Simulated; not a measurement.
# The self-interstitial N_i (6-fold void) in Al3GaN4 (Pm) at charge −2

One charge state (−2) of a self-interstitial in Al3GaN4 (Pm), run in a cell of 96 host atoms with 1 N put in.

Program: an electronic-structure code. Level of theory: plane-wave PAW DFT, PBEsol; relaxation and single points of a defect supercell at fixed charge in a uniform background. Results are calculated unless marked as measured.

### Step 1. Starting point

The cell holds 97 atoms: 36 Al, 12 Ga and 49 N. Its edges and angles: a = 10.087 Å, b = 9.390 Å, c = 10.836 Å, α = 90.0°, β = 90.0°, γ = 90.0°. It derives from Al3GaN4 (space group Pm). Nearest the centre at fractional (0.409, 0.288, 0.022): N97 at 0.00 Å, Al58 at 1.86 Å, Al67 at 1.86 Å, N24 at 1.86 Å, N15 at 1.86 Å, N54 at 2.03 Å, Al1 at 2.07 Å, Al74 at 2.47 Å. The cell carries charge −2.

Screening for the image-charge correction: ε∞ = (4.99, 4.79, 4.80), ε0 = (9.98, 8.63, 8.67), from a response run on this crystal (DFPT, PBEsol) at that run's own cell.

The cell's shortest repeat is 9.4 Å.

The run is spin-polarised, with the moment locked to 1 μB.

### Step 2. Relaxation, PBEsol

Each atom starts 0.05 Å or so off its site in a random direction. Forces are taken at one point at (¼, ¼, ¼). The cell holds 2 electrons more than the neutral one, with a uniform background that keeps it neutral on the whole. The electron count is odd, so at least one spin is unpaired; this run locks the moment at 1 μB.

Input file qm2_M1.relax/input.yaml:

```yaml
crystal:
  lattice:
    - [5.04346018, 0.0, 0.00012639]
    - [0.0, 3.13005226, 0.0]
    - [-0.00322408, 0.0, 5.41800952]
  atoms:
    - { symbol: Al, position: [0.50022857, 0.5, 0.16733093] }
    - { symbol: Al, position: [0.00091951, 0.5, 0.83480524] }
    - { symbol: Al, position: [0.00108727, 0.0, 0.33169215] }
    - { symbol: Ga, position: [0.49941951, 0.0, 0.66620202] }
    - { symbol: "N", position: [0.11117457, 0.0, 0.66632662] }
    - { symbol: "N", position: [0.12245535, 0.5, 0.16715505] }
    - { symbol: "N", position: [0.6251239, 0.5, 0.84019356] }
    - { symbol: "N", position: [0.62319033, 0.0, 0.32629544] }
  supercell: [2, 3, 2]
  defects:
    - { interstitial: { symbol: "N", position: [0.408744, 0.288057, 0.022429] } }
total_charge: -2
basis:
  ecutwfc: 420
  xc_grid: 2
hamiltonian:
  xc: pbesol
kpoints:
  mp_grid: { grid: [1, 1, 1], shift: [0.25, 0.25, 0.25] }
magnetization:
  spin_polarized: true
  initial_magnetization: 1
  spin_locking: { lock_magnetization: hard }
scf:
  occupations: { method: fixed }
  max_iter: 100
output:
  forces: true
  charged_corrections: { epsilon: [4.99, 4.79, 4.8], static_epsilon: [9.98, 8.63, 8.67] }
relax:
  f_tol: 0.02
  max_steps: 80
  random_displacement: { amplitude: 0.05, seed: 6008 }
checkpoint:
  write: "../qm2_M1.relax.run"
  compress: false
  write_wavefunctions: true
  write_every: 100000
```

The run is started by

```bash
dft run input.yaml --threads 4 --pin off --max-ram 14131MiB --backend cpu --events-out ev --progress --plain --runs-dir out
```

Numbers of over 12 decimals in the logs are rounded to 6 here.

The program printed:

```text
[... repeated set-up lines and file paths are left out, and long positions are rounded to six places ...]
Engine: dft, x86_64-unknown-linux-gnu
Pseudopotentials: kind: paw
Pseudopotential: Al, paw, valence charge 3, recommended cutoff 420 eV (normal), Al.paw
Pseudopotential: Ga, paw, valence charge 13, recommended cutoff 420 eV (normal), Ga.paw
Pseudopotential: N, paw, valence charge 5, recommended cutoff 420 eV (normal), N.paw
Functional definition: PBEsol
  exchange = pbesol_x
  correlation = pbesol_c
Crystal: 97 atoms, lattice volume = 1026.364 Å³
Basis set: ecut = 420 eV, 20007 PW (Γ), exchange–correlation on 144×128×150 points (8 copies of the dense FFT grid, shifted against one another)
Bands: 353, of which v1, the nominal top of the filled ones, is band 256 counted from 1 (255 counted from 0)
Symmetry: 1 space group operations
k-points: 1
Non-local potential: Al, projectors of the file, l = 0: 2, l = 1: 2, l = 2: 1
Non-local potential: Ga, projectors of the file, l = 0: 2, l = 1: 2, l = 2: 3, l = 3: 1
Non-local potential: N, projectors of the file, l = 0: 2, l = 1: 2, l = 2: 1
PAW form: soft (Blöchl's): semilocal exchange-correlation on the pseudo side does not see the compensation charge
PAW frozen core: Al, regenerated for the run's functional, and the local potential with it (the file was generated under x = pbe(κ = 0.804, μ = 0.219515), c = pbe(β = 0.066725))
PAW frozen core: Ga, regenerated for the run's functional, and the local potential with it (the file was generated under x = pbe(κ = 0.804, μ = 0.219515), c = pbe(β = 0.066725))
PAW frozen core: N, regenerated for the run's functional, and the local potential with it (the file was generated under x = pbe(κ = 0.804, μ = 0.219515), c = pbe(β = 0.066725))
PAW one-centre angular grid: Al, 110 points (default); XC on 64 Gauss nodes
PAW one-centre angular grid: Ga, 590 points (default); XC on 64 Gauss nodes
PAW one-centre angular grid: N, 110 points (default); XC on 64 Gauss nodes
Initial density: superposition of atomic densities (chi_scale 0.1, normalization cell, long waves kept (reshape's long-wave potential 0.25 eV rms))
Starting moments: Σ|m| = 1 μB on 97 of 97 sites
Initial wavefunctions: pseudopotential atomic-orbital guess
Functional: x = pbesol(κ = 0.804, μ = 0.123457), c = pbesol(β = 0.046)
SCF iter   1: F=—  HF=-82483.363245 eV  |F-HF|=—  |Δ(HF+E_count)|=         —  Δρ=5.93e-2 (↑5.93e-2 ↓5.93e-2)  dr2=1.64e2  dr2_m=3.95e-1  M=1.000 μB ∫|m|=1.031 μB  β_m=0.30  ethr=3.10e-3  ⟨swp⟩=5.0  Hψ=2128  notcnv=0  defer=186
preconditioner: auto → Resta (q_TF=auto, 2.429 Å⁻¹)  ε∞=3.8  [insulator: Δε(μ)=0.371 eV  Ē_g=15.554 eV  n_scr=252 (ndim 8)  ℏωp=26.2 eV  f_vac=0.000  ε∞_Penn≈3.8]
spin=Collinear: Resta preconditioning applied to the charge; magnetization (m = ρ↑ − ρ↓) channel mixes plain (no charge-response kernel on spin).
SCF iter   2: F=—  HF=-82447.161957 eV  |F-HF|=—  |Δ(HF+E_count)|=    3.62e1  Δρ=3.16e-2 (↑3.10e-2 ↓3.16e-2)  dr2=4.26e1  dr2_m=1.72e-1  M=1.000 μB ∫|m|=1.031 μB  β_m=0.44  ethr=3.10e-3  ⟨swp⟩=2.5  Hψ=1231  notcnv=0  defer=188
SCF iter   3: F=—  HF=-82435.079557 eV  |F-HF|=—  |Δ(HF+E_count)|=    1.21e1  Δρ=1.27e-2 (↑1.27e-2 ↓1.26e-2)  dr2=3.87e0  dr2_m=4.28e-2  M=1.000 μB ∫|m|=1.169 μB  β_m=0.66  ethr=3.10e-3  ⟨swp⟩=2.5  Hψ=1033  notcnv=0  defer=189
SCF iter   4: F=—  HF=-82434.662612 eV  |F-HF|=—  |Δ(HF+E_count)|=   4.17e-1  Δρ=1.16e-2 (↑7.67e-3 ↓1.16e-2)  dr2=7.99e0  dr2_m=5.32e-2  M=1.000 μB ∫|m|=1.713 μB  β_m=0.48  ethr=7.58e-4  ⟨swp⟩=3.0  Hψ=930  notcnv=0  defer=190
SCF iter   5: F=—  HF=-82434.245697 eV  |F-HF|=—  |Δ(HF+E_count)|=   4.17e-1  Δρ=2.99e-3 (↑2.90e-3 ↓2.99e-3)  dr2=6.67e-1  dr2_m=3.11e-3  M=1.000 μB ∫|m|=1.152 μB  β_m=0.47  ethr=7.58e-4  ⟨swp⟩=2.5  Hψ=1130  notcnv=0  defer=191
SCF iter   6: F=—  HF=-82434.197590 eV  |F-HF|=—  |Δ(HF+E_count)|=   4.81e-2  Δρ=1.62e-3 (↑1.42e-3 ↓1.62e-3)  dr2=1.80e-1  dr2_m=1.04e-3  M=1.000 μB ∫|m|=1.181 μB  β_m=0.64  ethr=1.31e-4  ⟨swp⟩=2.0  Hψ=874  notcnv=0  defer=190
SCF iter   7: F=—  HF=-82434.186956 eV  |F-HF|=—  |Δ(HF+E_count)|=   1.06e-2  Δρ=5.69e-4 (↑4.84e-4 ↓5.69e-4)  dr2=1.33e-2  dr2_m=5.54e-4  M=1.000 μB ∫|m|=1.232 μB  β_m=0.68  ethr=3.52e-5  ⟨swp⟩=2.5  Hψ=820  notcnv=0  defer=191
SCF iter   8: F=—  HF=-82434.187413 eV  |F-HF|=—  |Δ(HF+E_count)|=   4.57e-4  Δρ=4.27e-4 (↑1.20e-4 ↓4.27e-4)  dr2=4.13e-3  dr2_m=4.28e-4  M=1.000 μB ∫|m|=1.277 μB  β_m=0.77  ethr=2.60e-6  ⟨swp⟩=3.0  Hψ=931  notcnv=0  defer=191
SCF iter   9: F=—  HF=-82434.187648 eV  |F-HF|=—  |Δ(HF+E_count)|=   2.35e-4  Δρ=2.77e-4 (↑9.19e-5 ↓2.77e-4)  dr2=2.03e-3  dr2_m=1.33e-4  M=1.000 μB ∫|m|=1.285 μB  β_m=0.79  ethr=8.08e-7  ⟨swp⟩=2.0  Hψ=1017  notcnv=0  defer=190
SCF iter  10: F=—  HF=-82434.187506 eV  |F-HF|=—  |Δ(HF+E_count)|=   1.42e-4  Δρ=7.37e-5 (↑5.03e-5 ↓7.37e-5)  dr2=1.45e-4  dr2_m=7.16e-6  M=1.000 μB ∫|m|=1.283 μB  β_m=0.69  ethr=3.98e-7  ⟨swp⟩=2.0  Hψ=964  notcnv=0  defer=190
SCF iter  11: F=—  HF=-82434.187464 eV  |F-HF|=—  |Δ(HF+E_count)|=   4.18e-5  Δρ=1.93e-5 (↑1.45e-5 ↓1.93e-5)  dr2=1.98e-5  dr2_m=5.97e-7  M=1.000 μB ∫|m|=1.284 μB  β_m=0.75  ethr=2.83e-8  ⟨swp⟩=2.0  Hψ=1029  notcnv=0  defer=190
SCF iter  12: F=-82434.187461 eV  HF=-82434.187462 eV  |F-HF|=1.30e-6  |Δ(HF+E_count)|=   1.50e-6  Δρ=6.59e-6 (↑5.99e-6 ↓6.59e-6)  dr2=1.24e-6  dr2_m=1.40e-7  M=1.000 μB ∫|m|=1.283 μB  ethr=1.96e-9  ⟨swp⟩=4.0  Hψ=1712  notcnv=0
SCF 1 converged in 12 iterations: F = -82434.187461 eV  dr2 = 1.24e-6
  greatest PAW one-centre occupation: 0.996 electrons in one spin orbital (limit 2), on the Ga atom at site 27 (counted from 0), in its partial waves of l = 2
relax step   1: F+E_penalty+E_count = -82434.18746111 eV  Δ(F+E_penalty+E_count) = +0.000e0 eV  max|allowed force component| = 3.709e0 eV/Å  Δτ_max = 0.0000 Å  (12 SCF iters, dr2 threshold 1.00e-5 eV, accepted)
[... the SCF cycles and remarks between the steps are left out from here to the last step ...]
relax step   2: F+E_penalty+E_count = -82438.66083708 eV  Δ(F+E_penalty+E_count) = -4.473e0 eV  max|allowed force component| = 2.412e0 eV/Å  Δτ_max = 0.1519 Å  (7 SCF iters, dr2 threshold 1.00e-4 eV, accepted)
relax step   3: F+E_penalty+E_count = -82440.24711309 eV  Δ(F+E_penalty+E_count) = -1.586e0 eV  max|allowed force component| = 1.254e0 eV/Å  Δτ_max = 0.2000 Å  (8 SCF iters, dr2 threshold 1.00e-4 eV, accepted)
relax step   4: F+E_penalty+E_count = -82440.57605211 eV  Δ(F+E_penalty+E_count) = -3.289e-1 eV  max|allowed force component| = 6.127e-1 eV/Å  Δτ_max = 0.0743 Å  (7 SCF iters, dr2 threshold 1.00e-4 eV, accepted)
relax step   5: F+E_penalty+E_count = -82440.63907423 eV  Δ(F+E_penalty+E_count) = -6.302e-2 eV  max|allowed force component| = 2.800e-1 eV/Å  Δτ_max = 0.0400 Å  (6 SCF iters, dr2 threshold 8.96e-5 eV, accepted)
relax step   6: F+E_penalty+E_count = -82440.48449224 eV  Δ(F+E_penalty+E_count) = +1.546e-1 eV  max|allowed force component| = 6.036e-1 eV/Å  Δτ_max = 0.2000 Å  (7 SCF iters, dr2 threshold 1.64e-5 eV, rejected (line search))
relax step   7: F+E_penalty+E_count = -82440.64543648 eV  Δ(F+E_penalty+E_count) = -6.362e-3 eV  max|allowed force component| = 2.921e-1 eV/Å  Δτ_max = 0.1000 Å  (9 SCF iters, accepted)
relax step   8: F+E_penalty+E_count = -82440.67293250 eV  Δ(F+E_penalty+E_count) = -2.750e-2 eV  max|allowed force component| = 9.267e-2 eV/Å  Δτ_max = 0.0374 Å  (6 SCF iters, dr2 threshold 1.78e-5 eV, accepted)
relax step   9: F+E_penalty+E_count = -82440.67622013 eV  Δ(F+E_penalty+E_count) = -3.288e-3 eV  max|allowed force component| = 1.001e-1 eV/Å  Δτ_max = 0.0096 Å  (6 SCF iters, dr2 threshold 8.65e-7 eV, accepted)
relax step  10: F+E_penalty+E_count = -82440.67795475 eV  Δ(F+E_penalty+E_count) = -1.735e-3 eV  max|allowed force component| = 7.025e-2 eV/Å  Δτ_max = 0.0356 Å  (7 SCF iters, dr2 threshold 1.01e-6 eV, accepted)
relax step  11: F+E_penalty+E_count = -82440.67872934 eV  Δ(F+E_penalty+E_count) = -7.746e-4 eV  max|allowed force component| = 2.282e-2 eV/Å  Δτ_max = 0.0067 Å  (5 SCF iters, dr2 threshold 2.43e-6 eV, accepted)
SCF iter   1: F=—  HF=-82440.678747 eV  |F-HF|=—  |Δ(HF+E_count)|=         —  Δρ=1.66e-4 (↑1.22e-4 ↓1.66e-4)  dr2=3.49e-4  dr2_m=5.42e-5  M=1.000 μB ∫|m|=1.095 μB  β_m=0.30  ethr=7.02e-7  ⟨swp⟩=4.0  Hψ=1379  notcnv=0  defer=191
SCF iter   2: F=—  HF=-82440.678720 eV  |F-HF|=—  |Δ(HF+E_count)|=   2.70e-5  Δρ=1.17e-4 (↑8.59e-5 ↓1.17e-4)  dr2=1.70e-4  dr2_m=2.87e-5  M=1.000 μB ∫|m|=1.095 μB  β_m=0.64  ethr=6.83e-8  ⟨swp⟩=2.0  Hψ=725  notcnv=0  defer=187
SCF iter   3: F=—  HF=-82440.678714 eV  |F-HF|=—  |Δ(HF+E_count)|=   6.16e-6  Δρ=1.79e-5 (↑1.33e-5 ↓1.79e-5)  dr2=6.86e-6  dr2_m=4.69e-7  M=1.000 μB ∫|m|=1.095 μB  β_m=0.62  ethr=3.33e-8  ⟨swp⟩=2.0  Hψ=1029  notcnv=0  defer=187
SCF iter   4: F=—  HF=-82440.678844 eV  |F-HF|=—  |Δ(HF+E_count)|=   1.30e-4  Δρ=5.68e-6 (↑5.08e-6 ↓5.68e-6)  dr2=6.93e-7  dr2_m=5.11e-8  M=1.000 μB ∫|m|=1.095 μB  β_m=0.74  ethr=1.34e-9  ⟨swp⟩=2.0  Hψ=955  notcnv=0  defer=187
SCF iter   5: F=—  HF=-82440.678844 eV  |F-HF|=—  |Δ(HF+E_count)|=   3.47e-8  Δρ=2.30e-6 (↑1.46e-6 ↓2.30e-6)  dr2=1.38e-7  dr2_m=7.03e-9  M=1.000 μB ∫|m|=1.095 μB  β_m=0.66  ethr=1.96e-11  ⟨swp⟩=4.0  Hψ=1741  notcnv=0
SCF iter   6: F=-82440.678844 eV  HF=-82440.678844 eV  |F-HF|=4.37e-10  |Δ(HF+E_count)|=   2.33e-8  Δρ=5.50e-7 (↑5.50e-7 ↓4.86e-7)  dr2=6.86e-9  dr2_m=6.22e-10  M=1.000 μB ∫|m|=1.095 μB  ethr=1.96e-11  ⟨swp⟩=3.5  Hψ=1710  notcnv=0
SCF 12 converged in 6 iterations: F = -82440.678844 eV  dr2 = 6.86e-9
relax step  12: F+E_penalty+E_count = -82440.67884389 eV  Δ(F+E_penalty+E_count) = -1.146e-4 eV  max|allowed force component| = 9.637e-3 eV/Å  Δτ_max = 0.0039 Å  (6 SCF iters, accepted)
NSCF: frozen V_eff on 1 k-points
the band table was solved once a step of the walk had ended and its energy, with any forces and stress, was formed, with the checks that follow a solve (3278 applications of the Hamiltonian). They found nothing against the state; [...]
SCF converged after 6 iterations
Stability checked in part: among states of this total moment the steps that led to this state did not find it unstable. No probe was made; neither looks for a lower state of another moment (fixed_total_moment; see scf.lower_state_search)
Magnetization: 1.0000 μB (256.0000 up, 255.0000 down)
Absolute magnetization: 1.0972 μB (∫|ρ↑−ρ↓|, with the PAW one-centre terms)
Spin contamination: 0.0029 ħ² per cell (⟨S²⟩ above its minimum at these occupations)
Per-site moments (μB) at R_I (Å): [(-0.000330399, 0.801916), (-4.4698950081181915e-6, 0.770375), (0.000654886, 0.782374), [... 94 left out ...]
Free energy (F): -82440.678844 eV
Harris-Foulkes:  -82440.678844 eV  (|F-HF|=4.37e-10)
Internal energy: -82440.678844 eV  (E = F + TS)
E sigma→0 (E₀):  -82440.678844 eV
Fermi energy:    9.393623 (↑ 9.393623, ↓ 9.313200) eV
--- Per-component energies (eV) ---
  E_band       = 337.768811
  E_kinetic    = 8852.312397
  E_local      = -38125.621655  (includes V_loc(G=0)·N_el)
  E_nonlocal   = 7764.329727
  E_hartree    = 16767.312758
  E_xc         = -5241.925193
  E_vxc        = -5583.941235  (∫ρ·V_xc dr)
  E_paw        = -45834.572615  (= ΣΔE_a)
  E_vpaw       = -6103.939067  (= ΣTr[D̂ρ^β])
  E_aug_tail   = 0.003665  (compensation charges beyond the density's cutoff)
  E_ewald      = -26634.939510
  E_core_change = 12.421581  (= ΣΔE_core)
  E_smearing   = -0.000000  (= −TS)
  E_closure    = -0.000000  (closes the sum)
  E_deformation_potential = -34.993369  (in the stress; not in F)
  Σ components = -82440.678844   (vs F -82440.678844, Δ=0.00e0)
--- Forces (eV/Å), atoms counted from 1 ---
  atom   1  Al    -0.00606612    -0.00228031    -0.00122940
  atom   2  Al     0.00117552     0.00078757     0.00078280
  [... 12 atoms left out ...]
  atom  15  N      0.00229570     0.00168567    -0.00041270
  [... 8 atoms left out ...]
  atom  24  N     -0.00651251     0.00186717     0.00117799
  [... 6 atoms left out ...]
  atom  31  N     -0.00416248     0.00792698    -0.00436329
  [... 22 atoms left out ...]
  atom  54  N     -0.00428746     0.00264915    -0.00197339
  [... 3 atoms left out ...]
  atom  58  Al     0.00351938     0.00380910     0.00037358
  [... 8 atoms left out ...]
  atom  67  Al     0.00127333    -0.00128337    -0.00187144
  [... 6 atoms left out ...]
  atom  74  Al    -0.00553361    -0.00281022    -0.00120984
  [... 2 atoms left out ...]
  atom  77  N     -0.00308264     0.00073390    -0.00183119
  [... 19 atoms left out ...]
  atom  97  N      0.00353989    -0.00346980     0.00863089
  max |Σ_I F_I| component: 3.20e-5 eV/Å
--- Charged-cell corrections in eV (Makov–Payne, q = -2.000 e, ε = [9.980, 8.630, 8.670]) ---
  F (periodic)     = -82440.678844  (uncorrected; the corrections below are reported, never added to it)
  E_corr1          = +0.886747  (monopole, q²α_M/2ε̄L, of the cell on which ε is isotropic)
  F Makov-Payne    = -82439.792097  (F + E_corr1; no measured alignment; for a localised charge, not one spread in a band: unchecked)
  no potential alignment in this run, which stands beside a crystal: run the host's input off dft write-host-input, and read the two finished runs by dft place-levels (neither reads a slab, a wire or a sheet, whose cell leaves a vacuum)
--- Band table (eV) ---
  k-point 0 ↑: bands = ["-7.5348", "-7.2410", "-7.1249", "-7.0892", [... 345 left out ...] "17.5711", "17.6552", "17.6810", "17.7380"]
  k-point 0 ↓: bands = ["-7.5142", "-7.1759", "-7.1214", "-7.0778", [... 345 left out ...] "17.5775", "17.6636", "17.6880", "17.7509"]
--- Relaxed structure (12 steps of the walk, 11 accepted, 0 SCFs on fresh bases) ---
  F+E_penalty+E_count = -82440.67884389 eV   max|allowed force component| = 9.637e-3 eV/Å
  atoms:
    - { symbol: Al, position: [0.270027, 0.185431, 0.075149] }
    - { symbol: Al, position: [-0.002119, 0.165468, 0.418792] }
    [... 12 atoms left out ...]
    - { symbol: N, position: [0.296049, 0.146793, 0.900582] }
    [... 8 atoms left out ...]
    - { symbol: N, position: [0.294120, 0.345648, 0.188504] }
    [... 6 atoms left out ...]
    - { symbol: N, position: [0.303802, 0.501027, 0.918094] }
    [... 22 atoms left out ...]
    - { symbol: N, position: [0.575397, 0.158424, 0.088945] }
    [... 3 atoms left out ...]
    - { symbol: Al, position: [0.492171, 0.170594, 0.914609] }
    [... 8 atoms left out ...]
    - { symbol: Al, position: [0.493382, 0.339855, 0.164631] }
    [... 6 atoms left out ...]
    - { symbol: Al, position: [0.495752, 0.474166, 0.929735] }
    [... 2 atoms left out ...]
    - { symbol: N, position: [0.566878, 0.329050, 0.820319] }
    [... 19 atoms left out ...]
    - { symbol: N, position: [0.421522, 0.309385, 0.013180] }
```

The job ended after 3.8 min (4 threads of Intel Xeon Platinum 8488C (Sapphire Rapids), shared host; peak memory 3.9 GiB; 15 min of CPU time).

Relaxation path:

```
step  energy less that of the first step (eV)  largest force component (eV/Å)
   1                                   0.0000                          3.7086
   2                                  -4.4734                          2.4123
   3                                  -6.0597                          1.2544
   4                                  -6.3886                          0.6127
   5                                  -6.4516                          0.2800
   6                                  -6.2970                          0.6036
   7                                  -6.4580                          0.2921
   8                                  -6.4855                          0.0927
   9                                  -6.4888                          0.1001
  10                                  -6.4905                          0.0702
  11                                  -6.4913                          0.0228
  12                                  -6.4914                          0.0096
```

Relaxation step 6 was tried and not accepted.

The atoms that moved most (Å, from the sites as typed, ahead of the random displacement, the mean shift of all atoms taken out):

```
atom      dx      dy      dz  length
 N24  -0.179   0.117   0.275   0.349
 N15  -0.169  -0.185  -0.211   0.328
 Al1   0.198   0.178  -0.092   0.282
Al74  -0.050  -0.241   0.134   0.280
 N97   0.127   0.202  -0.100   0.258
Ga20  -0.087   0.033   0.176   0.199
Ga12  -0.089  -0.144  -0.101   0.197
 N77   0.112  -0.039  -0.139   0.182
```

The largest force component ends at 0.0096 eV/Å, within the tolerance of 0.02 eV/Å. The energy fell by 6.49 eV, counted from the randomly displaced start.

Neighbours of N97 at the end:

```
atom  distance (Å)
Al67         1.816
Al58         1.830
Al74         1.942
 Al1         2.035
 N54         2.256
 N24         2.319
 N15         2.328
 N31         2.389
```

(Continued in part 2 of 2.)

[Logs are printed without paths, hosts, clocks, repeated set-up lines and the standing remarks that a program may print on its own settings, such as how far it seeks lower states.]

[Hosts, paths, dates, database ids (printed as entryN), source tags and the programs' standing remarks are cut or masked in the printed files.]

[A defect's name tells the site on which it was built; relaxed atoms can leave that site.]

[For some hosts the program warned that the k-mesh of the response run may be too coarse for force constants and the static dielectric constant; such warnings are not shown here.]
